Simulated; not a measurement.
# Sr2CrSbO6: orbital moments and g values

Wanted: g, the zero-field splitting and the hyperfine couplings of Sr2CrSbO6.

Calculated with an electronic-structure code; DFT, PBE+U, plane-wave PAW, PAW set soft_2, collinear spin, scalar-relativistic.

### Step 1. The structure

Symmetry: C2/m, No. 12, monoclinic system. The conventional cell has a = 9.782 Å, b = 5.642 Å, c = 5.694 Å, α = 90.00°, β = 125.57°, γ = 90.00°. Sb has 6 O at 2.00 Å nearest. Nearest to Sr lie 12 O at 2.54 to 3.16 Å. Nearest to Cr lie 6 O at 2.03 Å. Nearest to O lie 1 Sb at 2.00 Å and 1 Cr at 2.03 Å and 4 Sr at 2.64 to 3.02 Å. Nearest to O lie 1 Sb at 2.00 Å and 1 Cr at 2.03 Å and 4 Sr at 2.54 to 3.16 Å. Farther neighbours and most contacts between anions are not listed.

The structure is a relaxed one from the Materials Project, so its cell can be off by a few per cent.

The primitive cell that is run holds one Cr ion, whose images are parallel to it.

### Step 2. The main run

One collinear run gives the spin density, also at the nuclei; a second pass then couples the two spin channels by spin-orbit coupling for several directions of the moment, which gives orbital moments and direction energies. U = 3.5 eV on Cr is meant to offset the tendency of semilocal functionals to spread the spin.

The input, input.yaml:

```yaml
crystal:
  lattice:
    - [4.8909456951, -2.8207720009, 0.0]
    - [4.8909456951, 2.8207720009, 0.0]
    - [-3.3125517797, 0.0, 4.6312158601]
  atoms:
    - { symbol: Sb, position: [0.5, 0.5, 0.0] }
    - { symbol: Sr, position: [0.74963, 0.74963, 0.753688] }
    - { symbol: Sr, position: [0.25037, 0.25037, 0.246312] }
    - { symbol: Cr, position: [0.0, 0.0, 0.5], spin: 3.0 }
    - { symbol: O, position: [0.219851, 0.716828, 0.216144] }
    - { symbol: O, position: [0.716828, 0.219851, 0.216144] }
    - { symbol: O, position: [0.780149, 0.283172, 0.783856] }
    - { symbol: O, position: [0.283172, 0.780149, 0.783856] }
    - { symbol: O, position: [0.2518095, 0.2518095, 0.69309] }
    - { symbol: O, position: [0.7481905, 0.7481905, 0.30691] }
magnetization:
  spin_polarized: true
kpoints:
  mp_grid: { grid: [4, 4, 4] }
scf:
  lower_state_search: "off"
  occupations: { method: fermi_dirac, width: 0.01 }
hamiltonian:
  xc: pbe
  hubbard: [{ species: Cr, l: d, u_eff: 3.5 }]
output:
  efg:
    contact_densities: true
    quadrupole_moments_barn: { Sb: -0.543, Sr: 0.305, Cr: -0.15, O: -0.02558 }
  forces: true
  eigenstates:
    nscf_kmesh: { grid: [4, 4, 4] }
    top_band: c65
    magnetocrystalline_anisotropy:
      directions:
# [... lines on directions and stored grids left out ...]
```

Command:

```sh
dft run input.yaml --threads 2 --pin off --max-ram 5120MiB --backend cpu --events-out ev --progress --plain --runs-dir out
```

Numbers of over 12 decimals in the logs are rounded to 6 here.

Output:

```text
[...]
Sr, Sb: output.efg is read without spin–orbit coupling, which moves field gradients at and beside such atoms by some per cent and up to a factor of two; PAW files take it under magnetization.noncollinear and magnetization.spin_orbit
Engine: dft, aarch64-unknown-linux-gnu
Pseudopotentials: kind: paw
Pseudopotential: Sb, paw, valence charge 15, recommended cutoff 420 eV (normal), Sb.paw
Pseudopotential: Sr, paw, valence charge 10, recommended cutoff 420 eV (normal), Sr.paw
Pseudopotential: Cr, paw, valence charge 14, recommended cutoff 420 eV (normal), Cr.paw
Pseudopotential: O, paw, valence charge 6, recommended cutoff 420 eV (normal), O.paw
Functional definition: PBE
  parameter kappa = 0.804
  parameter beta = 0.066725
  exchange = pbe_x(kappa = kappa, mu = beta*pi^2/3)
  correlation = pbe_c(beta = beta)
Crystal: 10 atoms, lattice volume = 127.787 Å³
Basis set: ecut = 420 eV, 2505 PW (Γ), exchange–correlation on 80×80×80 points (8 copies of the dense FFT grid, shifted against one another)
Bands: 54, of which v1, the nominal top of the filled ones, is band 43 counted from 1 (42 counted from 0)
Symmetry: 4 space group operations
Space group: C2/m (ITA 12), of the structure as read, at distance tolerance 5.0e-5 Å
Magnetic group: BNS 12.58 (UNI 65), of the structure as read, at distance tolerance 5.0e-5 Å
k-points: 24 of 64
Non-local potential: Sb, projectors of the file, l = 0: 2, l = 1: 2, l = 2: 2, l = 3: 2
Non-local potential: Sr, projectors of the file, l = 0: 3, l = 1: 2, l = 2: 2
Non-local potential: Cr, projectors of the file, l = 0: 3, l = 1: 2, l = 2: 3, l = 3: 1
Non-local potential: O, projectors of the file, l = 0: 2, l = 1: 2, l = 2: 1
PAW form: soft (Blöchl's): semilocal exchange-correlation on the pseudo side does not see the compensation charge
PAW one-centre angular grid: Sb, 590 points (default); XC on 64 Gauss nodes
PAW one-centre angular grid: Sr, 110 points (default); XC on 64 Gauss nodes
PAW one-centre angular grid: Cr, 590 points (default); XC on 64 Gauss nodes
PAW one-centre angular grid: O, 110 points (default); XC on 64 Gauss nodes
Initial density: superposition of atomic densities (chi_scale 0.1, normalization cell, long waves kept (reshape's long-wave potential 0.01 eV rms))
Starting moments: Σ|m| = 3 μB on 1 of 10 sites
Initial wavefunctions: pseudopotential atomic-orbital guess
Functional: x = pbe(κ = 0.804, μ = 0.219515), c = pbe(β = 0.066725)
SCF iter   1: F=—  HF=-20361.573597 eV  |F-HF|=—  |Δ(HF+E_count)|=         —  Δρ=3.80e-2 (↑3.80e-2 ↓3.79e-2)  dr2=6.66e0  dr2_m=5.25e-1  M=3.000 μB ∫|m|=3.486 μB  β_m=0.30  ethr=3.10e-3  ⟨swp⟩=8.1  Hψ=12160  notcnv=0  defer=4
preconditioner: auto → Resta (q_TF=auto, 2.549 Å⁻¹)  ε∞=4.0  [insulator: Δε(μ)=0.358 eV  Ē_g=16.182 eV  σ=0.010 eV  W_gap=1.00  n_scr=26 (ndim 8)  ℏωp=28.1 eV  f_vac=0.000  D(μ)=0.00/eV (n_scr^D=0)  ε∞_Penn≈4.0]
spin=Collinear: Resta preconditioning applied to the charge; magnetization (m = ρ↑ − ρ↓) channel mixes plain (no charge-response kernel on spin).
SCF iter   2: F=—  HF=-20361.111320 eV  |F-HF|=—  |Δ(HF+E_count)|=   4.62e-1  Δρ=2.88e-2 (↑2.88e-2 ↓2.73e-2)  dr2=3.62e0  dr2_m=2.91e-1  M=3.000 μB ∫|m|=3.459 μB  β_m=0.30  ethr=3.10e-3  ⟨swp⟩=2.5  Hψ=3376  notcnv=0  defer=284
SCF iter   3: F=—  HF=-20360.280918 eV  |F-HF|=—  |Δ(HF+E_count)|=   8.30e-1  Δρ=1.83e-2 (↑1.83e-2 ↓1.10e-2)  dr2=1.55e-1  dr2_m=2.06e-1  M=3.000 μB ∫|m|=3.484 μB  β_m=0.30  ethr=3.10e-3  ⟨swp⟩=4.2  Hψ=5201  notcnv=0  defer=293
Mixer restart at iter 3: flushing history
spin-set hold released at iteration 3 (the charge has settled, or the pull on large starting moments outlasts its swing): the magnetisation degrees of freedom join the quasi-Newton model from the next iteration; the mixer history was flushed
SCF iter   4: F=—  HF=-20360.439746 eV  |F-HF|=—  |Δ(HF+E_count)|=   1.59e-1  Δρ=9.27e-3 (↑9.27e-3 ↓8.96e-3)  dr2=7.47e-2  dr2_m=7.65e-2  M=3.000 μB ∫|m|=3.417 μB  β_m=0.53  ethr=1.83e-4  ⟨swp⟩=3.8  Hψ=5512  notcnv=0  defer=264
SCF iter   5: F=—  HF=-20360.643541 eV  |F-HF|=—  |Δ(HF+E_count)|=   2.04e-1  Δρ=4.99e-3 (↑4.99e-3 ↓2.95e-3)  dr2=2.81e-2  dr2_m=9.36e-3  M=3.000 μB ∫|m|=3.360 μB  β_m=0.57  ethr=8.79e-5  ⟨swp⟩=3.6  Hψ=5002  notcnv=0  defer=264
SCF iter   6: F=—  HF=-20360.671080 eV  |F-HF|=—  |Δ(HF+E_count)|=   2.75e-2  Δρ=1.61e-3 (↑1.61e-3 ↓1.12e-3)  dr2=2.30e-3  dr2_m=1.87e-3  M=3.000 μB ∫|m|=3.297 μB  β_m=0.79  ethr=3.31e-5  ⟨swp⟩=3.0  Hψ=5065  notcnv=0  defer=264
SCF iter   7: F=—  HF=-20360.673380 eV  |F-HF|=—  |Δ(HF+E_count)|=   2.30e-3  Δρ=5.07e-4 (↑5.07e-4 ↓4.21e-4)  dr2=2.58e-4  dr2_m=1.90e-4  M=3.000 μB ∫|m|=3.268 μB  β_m=0.82  ethr=2.70e-6  ⟨swp⟩=3.5  Hψ=4526  notcnv=0  defer=264
SCF iter   8: F=—  HF=-20360.673625 eV  |F-HF|=—  |Δ(HF+E_count)|=   2.45e-4  Δρ=2.37e-4 (↑2.37e-4 ↓1.25e-4)  dr2=9.63e-5  dr2_m=1.52e-5  M=3.000 μB ∫|m|=3.259 μB  β_m=0.80  ethr=3.03e-7  ⟨swp⟩=2.1  Hψ=4601  notcnv=0  defer=264
SCF iter   9: F=—  HF=-20360.673613 eV  |F-HF|=—  |Δ(HF+E_count)|=   1.22e-5  Δρ=1.13e-4 (↑1.13e-4 ↓7.75e-5)  dr2=2.68e-5  dr2_m=4.06e-6  M=3.000 μB ∫|m|=3.257 μB  β_m=0.84  ethr=1.13e-7  ⟨swp⟩=2.1  Hψ=3918  notcnv=0  defer=264
SCF iter  10: F=—  HF=-20360.673613 eV  |F-HF|=—  |Δ(HF+E_count)|=   3.17e-7  Δρ=4.96e-5 (↑4.96e-5 ↓4.10e-5)  dr2=6.68e-6  dr2_m=5.10e-7  M=3.000 μB ∫|m|=3.256 μB  β_m=0.76  ethr=3.16e-8  ⟨swp⟩=2.0  Hψ=3729  notcnv=0  defer=264
SCF iter  11: F=—  HF=-20360.673612 eV  |F-HF|=—  |Δ(HF+E_count)|=   5.02e-7  Δρ=1.78e-5 (↑1.78e-5 ↓6.34e-6)  dr2=3.16e-7  dr2_m=8.63e-8  M=3.000 μB ∫|m|=3.256 μB  β_m=0.88  ethr=7.86e-9  ⟨swp⟩=2.0  Hψ=3743  notcnv=0  defer=264
SCF iter  12: F=-20360.673613 eV  HF=-20360.673613 eV  |F-HF|=4.53e-8  |Δ(HF+E_count)|=   7.74e-7  Δρ=5.96e-6 (↑5.96e-6 ↓1.22e-6)  dr2=2.35e-8  dr2_m=9.79e-9  M=3.000 μB ∫|m|=3.255 μB  ethr=1.18e-10  ⟨swp⟩=19.3  Hψ=21911  notcnv=0
SCF 1 converged in 12 iterations: F = -20360.673613 eV  dr2 = 2.35e-8
  greatest PAW one-centre occupation: 1.000 electrons in one spin orbital (limit 2), on the Cr atom at site 3 (counted from 0), in its partial waves of l = 0
NSCF: frozen V_eff on 24 k-points
Magnetocrystalline anisotropy: 0 of 24 k-points coupled
Magnetocrystalline anisotropy: 24 of 24 k-points coupled
SCF converged after 12 iterations
Magnetization: 3.0000 μB (44.0000 up, 41.0000 down)
Absolute magnetization: 3.2635 μB (∫|ρ↑−ρ↓|, with the PAW one-centre terms)
Spin contamination: 0.0332 ħ² per cell (⟨S²⟩ above its minimum at these occupations)
Per-site moments (μB) at R_I (Å): [(-6.33765469652557e-5, 0.826189), (0.00178183, 1.046005), (0.00178183, 1.046005), (2.494125, 0.837793), (-0.00213898, 0.826984), (-0.00213898, 0.826984), (-0.00213898, 0.826984), (-0.00213898, 0.826984), (-0.00636669, 0.826189), (-0.00636669, 0.826189)]
Free energy (F): -20360.673613 eV
Harris-Foulkes:  -20360.673613 eV  (|F-HF|=4.53e-8)
Internal energy: -20360.673613 eV  (E = F + TS)
E sigma→0 (E₀):  -20360.673613 eV
Fermi energy:    10.489375 eV
[...]
--- Forces (eV/Å), atoms counted from 1 ---
  atom   1  Sb     0.00000000     0.00000000     0.00000000
  atom   2  Sr     0.00109771    -0.00000000    -0.00074333
  atom   3  Sr    -0.00109771     0.00000000     0.00074333
  atom   4  Cr     0.00000000     0.00000000     0.00000000
  atom   5  O     -0.07619562     0.09010809     0.03785457
  atom   6  O     -0.07619562    -0.09010809     0.03785457
  atom   7  O      0.07619562    -0.09010809    -0.03785457
  atom   8  O      0.07619562     0.09010809    -0.03785457
  atom   9  O     -0.03873645     0.00000000    -0.10589664
  atom  10  O      0.03873645     0.00000000     0.10589664
  max |Σ_I F_I| component: 2.08e-17 eV/Å
--- PAW observables at the nuclei: V_zz in 10²¹ V/m², potentials from the cell's mean, atoms counted from 1 ---
  atom   1  Sb V_zz =    +0.558245   η = 0.9468   by run symmetry: allowed   C_q = -7.3296 MHz
            electrostatic potential = -8409.087400 V   contact ρ = 1349940.630473 e/Å³   contact ρ_s (e/Å³): all electrons +1.471024, valence +1.437895
  atom   2  Sr V_zz =    -2.796459   η = 0.4910   by run symmetry: allowed   C_q = -20.6235 MHz
            electrostatic potential = -5512.850020 V   contact ρ = 401063.027403 e/Å³   contact ρ_s (e/Å³): all electrons +0.077210, valence +0.076834
  atom   3  Sr V_zz =    -2.796459   η = 0.4910   by run symmetry: allowed   C_q = -20.6235 MHz
            electrostatic potential = -5512.850020 V   contact ρ = 401063.027403 e/Å³   contact ρ_s (e/Å³): all electrons +0.077210, valence +0.076834
  atom   4  Cr V_zz =    -0.225617   η = 0.0807   by run symmetry: allowed   C_q = +0.8183 MHz
            electrostatic potential = -2858.999088 V   contact ρ = 76320.714482 e/Å³   contact ρ_s (e/Å³): all electrons -2.600115, valence +2.951792
[...]
atom   9  O  V_zz =   +10.724489   η = 0.0099   by run symmetry: allowed   C_q = -6.6333 MHz
            electrostatic potential = -626.721778 V   contact ρ = 2156.956712 e/Å³   contact ρ_s (e/Å³): all electrons -0.067157, valence -0.076521
  atom  10  O  V_zz =   +10.724489   η = 0.0099   by run symmetry: allowed   C_q = -6.6333 MHz
            electrostatic potential = -626.721778 V   contact ρ = 2156.956712 e/Å³   contact ρ_s (e/Å³): all electrons -0.067157, valence -0.076521
--- Band table (eV; the first three rows and the last of 48) ---
[...]
Occupation matrices written to <dir>
```

It took 2.1 min on 2 threads of Arm Neoverse V1, shared host; peak memory 0.88 GiB; 4.2 min of CPU time.

The cell carries 3.00 μB, S = 3/2 on each ion. Cr (atom 4) has 6 O at 2.03 Å round it and 2.49 μB in its sphere.

Energies and orbital moments by direction:

```
direction  energy (meV)  orbital moment (μB)  on atom 4 (μB)
  [1 0 0]        0.0000              -0.0466         -0.0489
  [0 1 0]       -0.0126              -0.0467         -0.0488
  [0 0 1]        0.0041              -0.0461         -0.0482
  [1 1 0]       -0.0063              -0.0467         -0.0489
  [1 0 1]       -0.0035              -0.0468         -0.0491
  [0 1 1]       -0.0043              -0.0464         -0.0485
  [1 1 1]       -0.0065              -0.0468         -0.0490
```

With g(n) = 2.0023 + L(n)/S, L and S summed over the cell's ions (S = 3/2), fitted to a symmetric tensor and averaged over the point group, the principal values are:

```
     g  axis x  axis y  axis z
1.9711    0.85    0.00    0.52
1.9712    0.00    1.00    0.00
1.9717   -0.52    0.00    0.85
```

The direction energies per ion, fitted to a tensor and divided by S(S − 1/2), give D = +0.0872 cm⁻¹ (+2.61 GHz), E = +707 MHz.

Contact couplings, A_iso = (4μ₀/3h) μB g_N μN ρ_s(0)/2S, with the ion's S:

```
atom  nucleus  atoms with this value  A_iso (MHz)
   1    ¹²¹Sb                      1         78.1
   4     ⁵³Cr                      1         32.5
   5      ¹⁷O                      6          2.0
   2     ⁸⁷Sr                      2         -0.7
```

The ion's own value rests on core polarisation and comes out too small in this program at this level.

### Step 3. Cost against result

No level is known beforehand to be right for these quantities, so U, numerical settings and the positions are varied.

Times are on 2 threads of Arm Neoverse V1, shared host.

```
                                   run   mesh     time  moment (μB)      g₁      g₂      g₃  D (MHz)  A_iso ⁵³Cr (MHz)  A_iso ¹²¹Sb (MHz)
                       PBE+U Cr 3.5 eV  4×4×4  2.1 min         3.00  1.9711  1.9712  1.9717     2613              32.5               78.1
                                   PBE  4×4×4  2.1 min         3.00  1.9686  1.9700  1.9704     4449              31.7              211.4
                         PBE+U Cr 5 eV  4×4×4  2.2 min         3.00  1.9711  1.9711  1.9717     2526              32.6               62.9
    PBE+U Cr 3.5 eV, relaxed positions  4×4×4  2.2 min         3.00  1.9713  1.9713  1.9719     2787              32.4               91.4
PBE+U Cr 3.5 eV, 50 % more empty bands  4×4×4  2.3 min         3.00  1.9711  1.9712  1.9718     2582              32.5               78.1
```

### Step 4. What goes wrong with a bad setting

One setting is now spoilt on purpose, to see whether the program objects and how far the results move.

Changes to input.yaml since step 2:

```diff
@@ -23,2 +23,3 @@
   occupations: { method: fermi_dirac, width: 0.01 }
+  max_iter: 5
 hamiltonian:
```

Output:

```text
[...]
Sr, Sb: output.efg is read without spin–orbit coupling, which moves field gradients at and beside such atoms by some per cent and up to a factor of two; PAW files take it under magnetization.noncollinear and magnetization.spin_orbit
[... 11 set-up lines as in the run before ...]
Crystal: 10 atoms, lattice volume = 127.787 Å³
Basis set: ecut = 420 eV, 2505 PW (Γ), exchange–correlation on 80×80×80 points (8 copies of the dense FFT grid, shifted against one another)
[...]
SCF iter   4: F=—  HF=-20360.439653 eV  |F-HF|=—  |Δ(HF+E_count)|=   1.56e-1  Δρ=9.23e-3 (↑9.23e-3 ↓8.95e-3)  dr2=7.37e-2  dr2_m=7.64e-2  M=3.000 μB ∫|m|=3.417 μB  β_m=0.53  ethr=1.88e-4  ⟨swp⟩=6.3  Hψ=17279  notcnv=0
SCF iter   5: F=—  HF=-20360.642507 eV  |F-HF|=—  |Δ(HF+E_count)|=   2.03e-1  Δρ=4.99e-3 (↑4.99e-3 ↓2.98e-3)  dr2=2.76e-2  dr2_m=9.49e-3  M=3.000 μB ∫|m|=3.359 μB  β_m=0.57  ethr=8.67e-5  ⟨swp⟩=7.1  Hψ=17611  notcnv=0
Occupation matrices written to <dir>
Error: did not converge after 5 iterations: onsite_residual = 3.30e-2 (threshold 1.00e-7), under the density mixer `msr1`, which `scf.mixing.algorithm: auto` chose by the deck's other keys (type `scf.mixing.algorithm: msr1` to keep it); raise `scf.max_iter`, which need not help a stalled SCF, or adjust the mixing (`scf.mixing`) or, under a smearing, its width (`scf.occupations.width`, in either direction: another width is another result); this SCF holds its density and magnetisation to the symmetry operations that it keeps, and cannot end on a state that breaks one of them: if the state sought breaks one, re-run with `crystal.symmetry.detect: [rest of the remark cut]
```

It took 17 s on 2 threads; peak memory 0.65 GiB.

The SCF did not converge, so its numbers describe nothing. The fault: the SCF is cut off. The fix: allow the SCF enough cycles.

### Step 5. Summary of results

```
spin                : S = 3/2 on Cr (as for Cr³⁺ d³), 6 O at 2.03 Å
g                   : 1.9711, 1.9712, 1.9717
D                   : +0.0872 cm⁻¹ (+2.61 GHz)
E                   : +707 MHz
A_iso on Sb, atom 1 : 78.1 MHz (¹²¹Sb), unsettled: 62.9 to 211.4 over the runs
A_iso on Cr, atom 4 : 32.5 MHz (⁵³Cr)
A_iso on O, atom 5  : 2.0 MHz (¹⁷O), unsettled: -1.3 to 3.0 over the runs
A_iso on Sr, atom 2 : -0.7 MHz (⁸⁷Sr)
```

**Reading.** As a paramagnet of local spins, Sr2CrSbO6 has S = 3/2 on each ion and g = 1.9711, 1.9712, 1.9717, with D = +0.0872 cm⁻¹ (+2.61 GHz) (PBE+U Cr 3.5 eV); the run puts the contact coupling on Cr at 32 MHz. The shift is negative: in a shell less than half full the orbital moment opposes the spin. The mean g shift is -0.033 at U = 0 eV, -0.031 at U = 3.5 eV and -0.031 at U = 5 eV. The run with 50 % more empty bands moves g by 0.0001. Over the levels the principal g values move by up to 0.0025. Over the levels whose D holds up it spans +0.0843 cm⁻¹ (+2.53 GHz) to +0.148 cm⁻¹ (+4.45 GHz); its main axis isn't the same at all levels. Relaxing the positions moves the mean g by +0.0002 and D from 2613 to 2787 MHz. Orbital moments are counted in the atomic spheres alone. The contact coupling of a d ion comes from core polarisation, which the runs underestimate, at times by more than half, by the functional and perhaps by the program's treatment of the core; the orbital part of the hyperfine coupling isn't included. Contact couplings are scalar-relativistic, without spin-orbit terms, which matters on the heavy nuclei. The parallel pattern is a device, not a claim about the crystal's order. In it the couplings also hold the fields sent by neighbouring ions, which cancel in part in other patterns, so they aren't those of a dilute ion. In a concentrated magnet the direction energies also hold anisotropic exchange, and the dipolar anisotropy, which can be as large as this, is left out, so the crystal's easy axis can differ.

[Logs are printed without paths, hosts, clocks, repeated set-up lines and the standing remarks that a program may print on its own settings, such as how far it seeks lower states.]

[Hosts, paths, dates, database ids (printed as entryN), source tags and the programs' standing remarks are cut or masked in the printed files.]

[A later check with an all-electron program, on Mn²⁺ in one crystal, gave about the same coupling, so for Mn the shortfall against experiment is probably not the program's treatment of the core; other ions were not checked so.]
